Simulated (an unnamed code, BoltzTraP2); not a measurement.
## Carriers in WS2 (Tungstenite)

Aim: where do the bands of WS2 (Tungstenite) have their extrema, how heavy are electrons and holes, and what Seebeck coefficient follows?

Calculated with the unnamed code; DFT PBEsol, scalar-relativistic, plane waves, PAW.

The database entry behind the starting cell differs from later determinations by our own check (an axis about 1.4 % long against later determinations), so it need not match the best structure at ambient conditions.

## Step 1: The starting structure

Symmetry: P6_3/mmc, No. 194, hexagonal system. Conventional cell: a = 3.180 Å, b = 3.180 Å, c = 12.500 Å, α = 90.00°, β = 90.00°, γ = 120.00°. Nearest to W lie 6 S at 2.41 Å. S has 3 W at 2.41 Å nearest. Farther neighbours and most contacts between anions are not listed.

## Step 2: A first look on a coarse mesh

A cheap first run: it tells metal from semiconductor and sets the mesh and the occupations of what follows.

input.yaml reads:

```yaml
crystal:
  lattice:
    - [3.18, 0.0, 0.0]
    - [-1.59, 2.753961, 0.0]
    - [0.0, 0.0, 12.5]
  atoms:
    - { symbol: W, position: [0.333333, 0.666667, 0.25] }
    - { symbol: W, position: [0.666667, 0.333333, 0.75] }
    - { symbol: S, position: [0.333333, 0.666667, 0.625] }
    - { symbol: S, position: [0.666667, 0.333333, 0.125] }
    - { symbol: S, position: [0.333333, 0.666667, 0.875] }
    - { symbol: S, position: [0.666667, 0.333333, 0.375] }
kpoints:
  mp_grid: { grid: [6, 6, 2] }
hamiltonian:
  xc: pbesol
scf:
  occupations: { method: gaussian, width: 0.05 }
output:
  forces: true
  stress: true
  eigenvalues: true
```

Launch:

```console
$ dft run input.yaml --threads 4 --pin off --max-ram 16384MiB --backend cpu --events-out ev --progress --plain --runs-dir out
```

Numbers of over 12 decimals in the logs are rounded to 6 here.

Output:

```text
Warning: the atoms were moved onto the symmetric positions of the space group found under crystal.symmetry.tolerance 1.0e-5 (fractional; no operation is sought that the atoms, as they stand in a round, miss by more than twice it, and no atom is moved by as much as it), and the run uses the moved positions. Before a round's move an operation carried an atom to 3.18e-6 Å from where it should land, the largest such dist [...]
Engine: dft, x86_64-unknown-linux-gnu
Pseudopotentials: kind: paw
Pseudopotential: W, paw, valence charge 14, recommended cutoff 420 eV (normal), W.paw
Pseudopotential: S, paw, valence charge 6, recommended cutoff 420 eV (normal), S.paw
Functional definition: PBEsol
  exchange = pbesol_x
  correlation = pbesol_c
Crystal: 6 atoms, lattice volume = 109.470 Å³
Basis set: ecut = 420 eV, 2129 PW (Γ), exchange–correlation on 48×48×180 points (8 copies of the dense FFT grid, shifted against one another)
Bands: 32, of which v1, the nominal top of the filled ones, is band 26 counted from 1 (25 counted from 0)
Symmetry: 24 space group operations
Space group: P63/mmc (ITA 194), of the structure as read, at distance tolerance 4.8e-5 Å
k-points: 14 of 72
Non-local potential: W, projectors of the file, l = 0: 3, l = 1: 2, l = 2: 2, l = 3: 1
Non-local potential: S, projectors of the file, l = 0: 2, l = 1: 2, l = 2: 2
PAW form: soft (Blöchl's): semilocal exchange-correlation on the pseudo side does not see the compensation charge
PAW frozen core: W, regenerated for the run's functional, and the local potential with it (the file was generated under x = pbe(κ = 0.804, μ = 0.219515), c = pbe(β = 0.066725))
PAW frozen core: S, regenerated for the run's functional, and the local potential with it (the file was generated under x = pbe(κ = 0.804, μ = 0.219515), c = pbe(β = 0.066725))
PAW one-centre angular grid: W, 590 points (default); XC on 64 Gauss nodes
PAW one-centre angular grid: S, 110 points (default); XC on 64 Gauss nodes
Initial density: superposition of atomic densities (neutral atoms: chi_scale 0, normalization atom), corrected by the library's trained network
Initial wavefunctions: pseudopotential atomic-orbital guess
Functional: x = pbesol(κ = 0.804, μ = 0.123457), c = pbesol(β = 0.046)
SCF iter   1: F=—  HF=-24058.143679 eV  |F-HF|=—  |Δ(HF+E_count)|=         —  Δρ=8.34e-3  dr2=1.29e-1  ethr=1.77e-3  ⟨swp⟩=6.1  Hψ=2065  notcnv=0
preconditioner: auto → Resta (q_TF=auto, 2.410 Å⁻¹)  ε∞=7.6  [insulator: Δε(μ)=1.000 eV  Ē_g=8.309 eV  σ=0.050 eV  W_gap=1.00  n_scr=26 (ndim 8)  ℏωp=21.3 eV  f_vac=0.025  D(μ)=0.00/eV (n_scr^D=0)  ε∞_Penn≈7.6]
SCF iter   2: F=—  HF=-24058.127912 eV  |F-HF|=—  |Δ(HF+E_count)|=   1.58e-2  Δρ=3.11e-3  dr2=5.61e-3  ethr=2.49e-4  ⟨swp⟩=2.4  Hψ=688  notcnv=0  defer=20
SCF iter   3: F=—  HF=-24058.129152 eV  |F-HF|=—  |Δ(HF+E_count)|=   1.24e-3  Δρ=1.75e-3  dr2=1.72e-3  ethr=1.08e-5  ⟨swp⟩=2.4  Hψ=595  notcnv=0  defer=20
SCF iter   4: F=—  HF=-24058.129830 eV  |F-HF|=—  |Δ(HF+E_count)|=   6.78e-4  Δρ=6.98e-4  dr2=2.84e-4  ethr=3.31e-6  ⟨swp⟩=2.3  Hψ=675  notcnv=0  defer=20
SCF iter   5: F=—  HF=-24058.129974 eV  |F-HF|=—  |Δ(HF+E_count)|=   1.44e-4  Δρ=1.40e-4  dr2=1.62e-5  ethr=5.47e-7  ⟨swp⟩=2.4  Hψ=650  notcnv=0  defer=20
SCF iter   6: F=—  HF=-24058.129972 eV  |F-HF|=—  |Δ(HF+E_count)|=   1.59e-6  Δρ=1.58e-5  dr2=3.29e-7  ethr=3.12e-8  ⟨swp⟩=2.1  Hψ=656  notcnv=0  defer=20
SCF iter   7: F=-24058.129972 eV  HF=-24058.129972 eV  |F-HF|=6.03e-9  |Δ(HF+E_count)|=   3.19e-7  Δρ=2.46e-6  dr2=7.17e-9  ethr=1.92e-10  ⟨swp⟩=9.5  Hψ=2128  notcnv=0
SCF 1 converged in 7 iterations: F = -24058.129972 eV  dr2 = 7.17e-9
  greatest PAW one-centre occupation: 1.000 electrons in one spin orbital (limit 2), on the W atom at site 1 (counted from 0), in its partial waves of l = 0
SCF converged after 7 iterations
Free energy (F): -24058.129972 eV
Harris-Foulkes:  -24058.129972 eV  (|F-HF|=6.03e-9)
Internal energy: -24058.129972 eV  (E = F + TS)
E sigma→0 (E₀):  -24058.129972 eV
Fermi energy:    11.660424 eV
--- Per-component energies (eV) ---
  E_band       = -400.733251
  E_kinetic    = 1330.737032
  E_local      = -3645.516337  (includes V_loc(G=0)·N_el)
  E_nonlocal   = 120.551612
  E_hartree    = 1448.376313
  E_xc         = -916.329692
  E_vxc        = -828.595731  (∫ρ·V_xc dr)
  E_paw        = -19208.877070  (= ΣΔE_a)
  E_vpaw       = -274.661893  (= ΣTr[D̂ρ^β])
  E_aug_tail   = -0.000126  (compensation charges beyond the density's cutoff)
  E_ewald      = -3187.763087
  E_core_change = 0.691382  (= ΣΔE_core)
  E_smearing   = -0.000000  (= −TS)
  E_closure    = 0.000000  (closes the sum)
  Σ components = -24058.129972   (vs F -24058.129972, Δ=0.00e0)
--- Forces (eV/Å), atoms counted from 1 ---
  atom   1  W      0.00000000     0.00000000     0.00000000
  atom   2  W      0.00000000    -0.00000000     0.00000000
  atom   3  S      0.00000000     0.00000000     0.14813248
  atom   4  S      0.00000000    -0.00000000     0.14813248
  atom   5  S      0.00000000     0.00000000    -0.14813248
  atom   6  S      0.00000000    -0.00000000    -0.14813248
  max |Σ_I F_I| component: 3.47e-17 eV/Å
--- Stress (GPa, compression-positive) ---
       -3.513140      -0.000000       0.000000
        0.000000      -3.513140       0.000000
        0.000000       0.000000      -1.076570
  P = ⅓ Tr σ = -2.7009 GPa (-27.009 kbar)
--- Band table (eV; the first three rows and the last of 14) ---
  k-point 0: bands = [... 22 lower, 8.9014, 9.6164, 10.0330, 11.1607, 13.4008, 13.4008, 13.4082, 13.4082, ... 2 higher]
  k-point 1: bands = [... 22 lower, 8.8801, 8.8801, 10.8546, 10.8546, 13.3980, 13.3980, 13.3980, 13.3980, ... 2 higher]
  k-point 2: bands = [... 22 lower, 8.8510, 9.7041, 9.9631, 10.3459, 12.7104, 13.1603, 13.2311, 13.3568, ... 2 higher]
  k-point 13: bands = [... 22 lower, 8.1458, 8.1458, 10.4901, 10.4901, 12.3098, 12.3098, 13.7591, 13.7591, ... 2 higher]
```

Run time: 5.8 s. Hardware: 4 threads of AMD EPYC 9R45, shared host; peak memory 0.56 GiB; 2.2 s of CPU time.

A gap read on the k-mesh alone can miss the band edges.

Numbers from this step:

| Quantity | Value |
| --- | --- |
| free energy | -24058.1300 eV |
| pressure | -2.701 GPa |
| energy per atom | -4009.6883 eV |
| volume per atom | 18.24 Å³/atom |
| VBM k | 0, 0, 0 |
| CBM k | 0.1667, 0.1667, 0 |
| gap on the ground-state mesh | 1.004 eV |
| direct gap on the ground-state mesh | 1.723 eV |

Force by atom:

```csv
atom,x (eV/Å),y (eV/Å),z (eV/Å),size
W1,0.000,0.000,0.000,0.000
W2,0.000,0.000,0.000,0.000
S3,0.000,0.000,0.148,0.148
S4,0.000,0.000,0.148,0.148
S5,0.000,0.000,-0.148,0.148
S6,0.000,0.000,-0.148,0.148
```

The cell starts stretched (-2.7 GPa), and the mesh shows a gap of 1.00 eV.

## Step 3: The cell as tabulated

The cell keeps its given size, so that the results do not carry the functional's error in volume. The ions relax in it.

input.yaml, the sections that differ from step 2:

```yaml
kpoints:
  mp_grid: { grid: [12, 12, 4] }
scf:
  occupations: { method: gaussian, width: 0.02 }
output:
  forces: true
  stress: true
  eigenvalues: true
  populations: true
relax:
  adjacent_minimum: "off"
  f_tol: 0.001
  max_steps: 60
# crystal, hamiltonian: as in step 2
```

Output:

```text
[...]
Warning: output.stress: scf.convergence.dr2_threshold = 1e-9 eV (the default of a walk held to its f_tol) is looser than the 6e-10 eV advised for a printed stress (1e-10 eV for each atom of the cell: 6). What an SCF threshold leaves in a stress goes as its square root, and in the free energy as the threshold itself, and one threshold admits the most on a small cell: [figures from the program's tests cut] Every solve  [...]
[...]
Crystal: 6 atoms, lattice volume = 109.470 Å³
Basis set: ecut = 420 eV, 2129 PW (Γ), exchange–correlation on 48×48×180 points (8 copies of the dense FFT grid, shifted against one another)
Bands: 32, of which v1, the nominal top of the filled ones, is band 26 counted from 1 (25 counted from 0)
Symmetry: 24 space group operations
[...]
k-points: 57 of 576
[...]
SCF iter   1: F=—  HF=-24058.147482 eV  |F-HF|=—  |Δ(HF+E_count)|=         —  Δρ=8.29e-3  dr2=1.28e-1  ethr=1.77e-3  ⟨swp⟩=6.6  Hψ=8632  notcnv=0
[...]
SCF iter   7: F=-24058.134142 eV  HF=-24058.134142 eV  |F-HF|=4.85e-9  |Δ(HF+E_count)|=   3.05e-7  Δρ=2.39e-6  dr2=6.56e-9  ethr=1.92e-10  ⟨swp⟩=9.6  Hψ=8870  notcnv=0
SCF 1 converged in 7 iterations: F = -24058.134142 eV  dr2 = 6.56e-9
[...]
relax step   1: F+E_penalty+E_count = -24058.13414183 eV  Δ(F+E_penalty+E_count) = +0.000e0 eV  max|allowed force component| = 1.531e-1 eV/Å  Δτ_max = 0.0000 Å  (7 SCF iters, dr2 threshold 1.00e-7 eV, accepted)
[...]
iter 1 solved again at ethr=2.29e-6 eV; its pass at ethr=3.10e-3 eV (dr2=1.19e-3 eV) is discarded
[...]
SCF iter   5: F=-24058.135722 eV  HF=-24058.135722 eV  |F-HF|=2.82e-8  |Δ(HF+E_count)|=   8.27e-8  Δρ=7.02e-6  dr2=9.27e-8  ethr=2.82e-9  ⟨swp⟩=9.4  Hψ=7719  notcnv=0
SCF 2 converged in 5 iterations: F = -24058.135722 eV  dr2 = 9.27e-8
relax step   2: F+E_penalty+E_count = -24058.13572213 eV  Δ(F+E_penalty+E_count) = -1.580e-3 eV  max|allowed force component| = 8.808e-2 eV/Å  Δτ_max = 0.0119 Å  (5 SCF iters, dr2 threshold 1.47e-6 eV, accepted)
SCF iter   1: F=—  HF=-24058.136546 eV  |F-HF|=—  |Δ(HF+E_count)|=         —  Δρ=3.58e-4  dr2=1.56e-4  ethr=3.03e-6  ⟨swp⟩=2.7  Hψ=4231  notcnv=0  defer=85
[...]
SCF iter   4: F=-24058.136480 eV  HF=-24058.136480 eV  |F-HF|=4.99e-8  |Δ(HF+E_count)|=   1.50e-6  Δρ=1.19e-5  dr2=1.98e-7  ethr=9.32e-10  ⟨swp⟩=7.4  Hψ=8260  notcnv=0
SCF 3 converged in 4 iterations: F = -24058.136480 eV  dr2 = 1.98e-7
relax step   3: F+E_penalty+E_count = -24058.13648002 eV  Δ(F+E_penalty+E_count) = -7.579e-4 eV  max|allowed force component| = 2.544e-4 eV/Å  Δτ_max = 0.0043 Å  (4 SCF iters, dr2 threshold 4.85e-7 eV, accepted)
[...]
SCF iter   4: F=-24058.136480 eV  HF=-24058.136480 eV  |F-HF|=4.26e-10  |Δ(HF+E_count)|=  7.42e-10  Δρ=8.03e-7  dr2=8.06e-10  ethr=1.92e-12  ⟨swp⟩=4.0  Hψ=7547  notcnv=0
SCF 4 converged in 4 iterations: F = -24058.136480 eV  dr2 = 8.06e-10
relax step   4: F+E_penalty+E_count = -24058.13648008 eV  Δ(F+E_penalty+E_count) = -5.442e-8 eV  max|allowed force component| = 2.743e-4 eV/Å  Δτ_max = 0.0000 Å  (4 SCF iters, accepted)
SCF converged after 4 iterations
Free energy (F): -24058.136480 eV
[...]
Internal energy: -24058.136480 eV  (E = F + TS)
E sigma→0 (E₀):  -24058.136480 eV
Fermi energy:    11.685386 eV
[...]
--- Forces (eV/Å), atoms counted from 1 ---
  atom   1  W     -0.00000000     0.00000000     0.00000000
  atom   2  W     -0.00000000    -0.00000000     0.00000000
  atom   3  S      0.00000000     0.00000000    -0.00027426
  atom   4  S      0.00000000    -0.00000000    -0.00027426
  atom   5  S      0.00000000     0.00000000     0.00027426
  atom   6  S     -0.00000000    -0.00000000     0.00027426
  max |Σ_I F_I| component: 5.78e-18 eV/Å
--- Stress (GPa, compression-positive) ---
       -3.012542      -0.000000       0.000000
       -0.000000      -3.012542       0.000000
        0.000000       0.000000       0.258462
  P = ⅓ Tr σ = -1.9222 GPa (-19.222 kbar)
--- Band table (eV; the first three rows and the last of 57) ---
  k-point 0: bands = [... 22 lower, 8.8639, 9.6189, 10.0604, 11.1820, 13.4016, 13.4016, 13.4078, 13.4078, ... 2 higher]
  k-point 1: bands = [... 22 lower, 8.8579, 9.0878, 10.4709, 11.1077, 13.4003, 13.4003, 13.4032, 13.4032, ... 2 higher]
  k-point 2: bands = [... 22 lower, 8.8434, 8.8434, 10.8744, 10.8744, 13.3992, 13.3992, 13.3992, 13.3992, ... 2 higher]
  k-point 56: bands = [... 22 lower, 8.1608, 8.1608, 10.4787, 10.4787, 12.2802, 12.2802, 13.7919, 13.7919, ... 2 higher]
--- Relaxed structure (4 steps of the walk, 4 accepted, 0 SCFs on fresh bases) ---
  F+E_penalty+E_count = -24058.13648008 eV   max|allowed force component| = 2.743e-4 eV/Å
  atoms:
    - { symbol: W, position: [0.333333, 0.666667, 0.250000] }
    - { symbol: W, position: [0.666667, 0.333333, 0.750000] }
    - { symbol: S, position: [0.333333, 0.666667, 0.625610] }
    - { symbol: S, position: [0.666667, 0.333333, 0.125610] }
    - { symbol: S, position: [0.333333, 0.666667, 0.874390] }
    - { symbol: S, position: [0.666667, 0.333333, 0.374390] }
--- Löwdin populations: 6 sites ---
  site symbol       q [e]
     0      W     13.5603
     1      W     13.5603
     2      S      6.0999
     3      S      6.0999
     4      S      6.0999
     5      S      6.0999
  spilling = 0.009225 (of n_electrons = 52.000000)
```

Elapsed: 3.8 s, on 4 threads; peak memory 0.68 GiB; 14 s of CPU time.

The steps of the relaxation:

```csv
step,energy less that of the first step (eV),largest force component (eV/Å)
1,0.0000,0.1531
2,-0.0016,0.0881
3,-0.0023,0.0003
4,-0.0023,0.0003
```

Forces are held to the 24 operations that the run works with; a distortion that breaks them can't arise in this run.

The relaxed structure:

```xyz
6
Lattice="3.1800 0.0000 0.0000 -1.5900 2.7540 0.0000 0.0000 0.0000 12.5000" Properties=species:S:1:pos:R:3 pbc="T T T"
W     0.0000    1.8360    3.1250
W     1.5900    0.9180    9.3750
S     0.0000    1.8360    7.8201
S     1.5900    0.9180    1.5701
S     0.0000    1.8360   10.9299
S     1.5900    0.9180    4.6799
```

This step gave:

| Property | Result |
| --- | --- |
| free energy | -24058.1365 eV |
| pressure | -1.922 GPa |
| energy per atom | -4009.6894 eV |
| gap on the ground-state mesh | 1.007 eV |
| direct gap on the ground-state mesh | 1.708 eV |

The relaxation ends 0.4 meV an atom lower, with a largest force component of 2.7e-4 eV/Å.

## Step 4: Bands over the whole zone

Transport needs the bands over the whole zone. They are solved at fixed density on 18×18×4 points, with empty bands.

input.yaml reads:

```yaml
crystal:
  lattice:
    - [3.1800001247, 0.0, 0.0]
    - [-1.5900000623, 2.753960892, 0.0]
    - [0.0, 0.0, 12.5]
  atoms:
    - { symbol: W, position: [0.3333333333, 0.6666666667, 0.25] }
    - { symbol: W, position: [0.6666666667, 0.3333333333, 0.75] }
    - { symbol: S, position: [0.3333333333, 0.6666666667, 0.625609959] }
    - { symbol: S, position: [0.6666666667, 0.3333333333, 0.125609959] }
    - { symbol: S, position: [0.3333333333, 0.6666666667, 0.874390041] }
    - { symbol: S, position: [0.6666666667, 0.3333333333, 0.374390041] }
kpoints:
  mp_grid: { grid: [12, 12, 4] }
  band_path:
    path:
      - [[0.0, 0.0, 0.0], [0.5, 0.0, 0.0], [0.33333333, 0.33333333, 0.0], [0.0, 0.0, 0.0], [0.0, 0.0, 0.5], [0.5, 0.0, 0.5], [0.33333333, 0.33333333, 0.5], [0.0, 0.0, 0.5]]
      - [[0.5, 0.0, 0.5], [0.5, 0.0, 0.0]]
      - [[0.33333333, 0.33333333, 0.5], [0.33333333, 0.33333333, 0.0]]
    npoints: 8
hamiltonian:
  xc: pbesol
scf:
  occupations: { method: gaussian, width: 0.01 }
  n_extra_bands: 12
output:
  eigenvalues: true
  boltztrap: { nscf_kmesh: [18, 18, 4] }
checkpoint:
  read: start.run
  write: ck
  compress: false
  write_wavefunctions: false
  write_every: 100000
```

Output:

```text
Warning: checkpoint.read: basis.xc_grid differs: saved 2, current 1 (points along each axis for each point of the dense box; where the key is left out runs that use forces, runs that use the stress, dielectric runs by a finite field, finite-displacement phonons, runs of phonons.displacement_patterns under a GGA or a meta-GGA, phonons by method: dfpt, dielectric runs by the response, runs on support functions, runs on [...]
[...]
Crystal: 6 atoms, lattice volume = 109.470 Å³
Basis set: ecut = 420 eV, 2129 PW (Γ)
Bands: 38, of which v1, the nominal top of the filled ones, is band 26 counted from 1 (25 counted from 0)
Symmetry: 24 space group operations
[...]
k-points: 57 of 576
[...]
SCF iter   1: F=—  HF=-24058.136533 eV  |F-HF|=—  |Δ(HF+E_count)|=         —  Δρ=1.31e-6  dr2=1.11e-9  ethr=4.79e-7  ⟨swp⟩=4.0  Hψ=16210  notcnv=0
eigensolver tolerance schedule: the retry pair's looser diagonalisation over-reported the residual by 224694.66 of it (diagonalisation noise at an unbounded share of the residual, at the tolerance the schedule requests for it); recorded, not acted on — ethr = c·dr2/N_el stays at c = 1.0e-1
[...]
SCF iter   2: F=—  HF=-24058.136533 eV  |F-HF|=—  |Δ(HF+E_count)|=   1.35e-7  Δρ=7.87e-7  dr2=1.34e-9  ethr=2.13e-12  ⟨swp⟩=7.1  Hψ=8630  notcnv=0
SCF iter   3: F=-24058.136533 eV  HF=-24058.136533 eV  |F-HF|=2.18e-11  |Δ(HF+E_count)|=  7.28e-12  Δρ=4.92e-7  dr2=5.58e-10  ethr=2.13e-12  ⟨swp⟩=1.0  Hψ=4615  notcnv=0
SCF 1 converged in 3 iterations: F = -24058.136533 eV  dr2 = 5.58e-10
[...]
NSCF: frozen V_eff on 75 k-points
[...]
SCF converged after 3 iterations
Free energy (F): -24058.136533 eV
[...]
Internal energy: -24058.136533 eV  (E = F + TS)
E sigma→0 (E₀):  -24058.136533 eV
Fermi energy:    11.685656 eV
[...]
--- Band table (eV; the first three rows and the last of 57) ---
  k-point 0: bands = [... 22 lower, 8.8639, 9.6188, 10.0604, 11.1820, 13.4016, 13.4016, 13.4078, 13.4078, ... 8 higher]
  k-point 1: bands = [... 22 lower, 8.8579, 9.0878, 10.4709, 11.1077, 13.4003, 13.4003, 13.4032, 13.4032, ... 8 higher]
  k-point 2: bands = [... 22 lower, 8.8434, 8.8434, 10.8744, 10.8744, 13.3992, 13.3992, 13.3992, 13.3992, ... 8 higher]
  k-point 56: bands = [... 22 lower, 8.1608, 8.1608, 10.4787, 10.4787, 12.2802, 12.2802, 13.7919, 13.7919, ... 8 higher]
```

The job ended after 3.1 s (4 threads; peak memory 0.64 GiB).

Electronic bands along the path, in eV, zero at the Fermi level of the run; v1 is the highest filled band, c1 the lowest empty one:

```csv
point,v4,v3,v2,v1,c1,c2,c3,c4
Γ,-2.82,-2.07,-1.62,-0.50,1.72,1.72,1.72,1.72
halfway,-3.08,-2.36,-2.10,-1.98,0.85,1.31,1.50,1.76
M,-2.54,-2.38,-2.21,-2.04,1.65,1.69,2.02,2.23
halfway,-3.41,-3.09,-1.75,-1.54,1.30,1.37,2.24,2.29
K,-3.40,-3.40,-1.28,-1.11,0.59,0.59,1.63,2.74
halfway,-2.60,-2.31,-2.07,-2.03,0.50,1.26,1.49,1.59
Γ,-2.82,-2.07,-1.62,-0.50,1.72,1.72,1.72,1.72
halfway,-2.83,-2.60,-1.22,-0.58,1.72,1.72,1.72,1.72
A,-2.84,-2.84,-0.81,-0.81,1.71,1.71,1.71,1.71
halfway,-2.80,-2.80,-2.00,-2.00,1.24,1.24,1.40,1.40
L,-2.46,-2.46,-2.12,-2.12,1.66,1.66,2.14,2.14
halfway,-3.30,-3.30,-1.63,-1.63,1.34,1.34,2.28,2.28
H,-3.52,-3.52,-1.21,-1.21,0.59,0.59,2.11,2.11
halfway,-2.51,-2.51,-2.05,-2.05,0.86,0.86,1.61,1.61
A,-2.84,-2.84,-0.81,-0.81,1.71,1.71,1.71,1.71
jump to L,-2.46,-2.46,-2.12,-2.12,1.66,1.66,2.14,2.14
halfway,-2.52,-2.41,-2.18,-2.06,1.65,1.68,2.06,2.21
M,-2.54,-2.38,-2.21,-2.04,1.65,1.69,2.02,2.23
jump to H,-3.52,-3.52,-1.21,-1.21,0.59,0.59,2.11,2.11
halfway,-3.46,-3.46,-1.26,-1.14,0.59,0.59,1.76,2.52
K,-3.40,-3.40,-1.28,-1.11,0.59,0.59,1.63,2.74
```

The path shows an indirect gap of 1.01 eV (valence top at Γ, conduction bottom between K and Γ). The least direct gap is 1.71 eV.

[end of part 1 of 3]

[Launcher and loader lines and one remark on files are left out of these logs.]

[Logs are printed without paths, hosts, clocks, repeated set-up lines and the standing remarks that a program may print on its own settings, such as how far it seeks lower states.]

[Hosts, paths, dates, database ids (printed as entryN), source tags and the programs' standing remarks are cut or masked in the printed files.]
